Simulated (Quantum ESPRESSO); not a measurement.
Entries from a set of simulations; values are calculated unless marked as measured.

```cif
data_li
_symmetry_space_group_name_H-M 'Im-3m'
_symmetry_Int_Tables_number 229
_cell_length_a 3.3630
_cell_length_b 3.3630
_cell_length_c 3.3630
_cell_angle_alpha 90.000
_cell_angle_beta 90.000
_cell_angle_gamma 90.000
_cell_volume 38.03
loop_
_atom_site_label
_atom_site_type_symbol
_atom_site_symmetry_multiplicity
_atom_site_Wyckoff_symbol
_atom_site_fract_x
_atom_site_fract_y
_atom_site_fract_z
_atom_site_occupancy
Li1 Li 2 a 0.00000 0.00000 0.00000 1
_calc_subject 'Wannier-interpolated electron–phonon scattering in Li (Im-3m)'
_calc_method 'DFT LDA, scalar-relativistic, plane waves, PseudoDojo 0.4.1 norm-conserving pseudopotentials'
_calc_program 'Quantum ESPRESSO 7.5'
_calc_settings_of_one_run 'cutoff 1006.8 eV, cold occupations, smearing width 0.2721 eV, n Wannier 4, projections Li: s;p, frozen window top 5 eV over the Fermi level, coarse k mesh 12×12×12, 6×6×6 q-mesh, 18×18×18 k-mesh, fine q mesh 24×24×24, fine mesh 48×48×48, delta width 0 eV; 0 is adaptive, window 0.32 eV, temperatures (150, 200, 273, 300, 400, 500) K'
_calc_cost '15 runs, 49 min in all on 16 MPI ranks of Arm Neoverse V2, shared host (the runs of this entry)'
_calc_notes 'The last refinement of the mesh moved the resistivity by 11 %, so it is not converged, and no rank of the meshes against a measured value means much. Between 150 and 500 K the resistivity rises by a factor of 2.64, against 3.33 for a straight line through the origin; phonon scattering should fall faster than that line on cooling, so the temperature dependence is not converged. Measured: transition temperature: 0.0004 K (below 0.4 mK, ambient pressure; low-temperature measurement; “Superconductivity in lithium below 0.4 millikelvin at ambient pressure”, 2007, Nature, 10 May 2007); Allen and Dynes’s formula gives 1.5 K at μ* = 0.13, a miss by a large factor whose cause these runs do not show; μ* is typed and spin fluctuations are left out. The q mesh of ph.x (6×6×6), the k mesh and smearing of the ground state (18×18×18) and EPW’s coarse k mesh (12×12×12) were not varied. Only scattering by harmonic phonons counts; impurities, grain boundaries and thermal expansion are left out, and μ* is typed.'
_calc_wannier_functions_band_error '4 functions; 4 meV r.m.s.'
_calc_coupling_constant_lambda_fine_k_40x40x40_q_20x20x20_width_0p1_ev_window_0p41_ev '0.501'
_calc_omega_log '16.7 meV'
_calc_tc_at_mu_star_0p13_allen_dynes '1.5 K'
_calc_resistivity_at_300_k_24x24x24 '11.9 μΩ cm'
_calc_resistivity_at_300_k_32x32x32 '11.7 μΩ cm'
_calc_resistivity_at_300_k_40x40x40 '11.9 μΩ cm'
_calc_resistivity_at_300_k_48x48x48 '13.1 μΩ cm'
```

[The logs of pw.x and epw.x are selected lines.]

[Logs are printed without paths, hosts, clocks, repeated set-up lines and the standing remarks that a program may print on its own settings, such as how far it seeks lower states.]

[Hosts, paths, dates, database ids (printed as entryN), source tags and the programs' standing remarks are cut or masked in the printed files.]
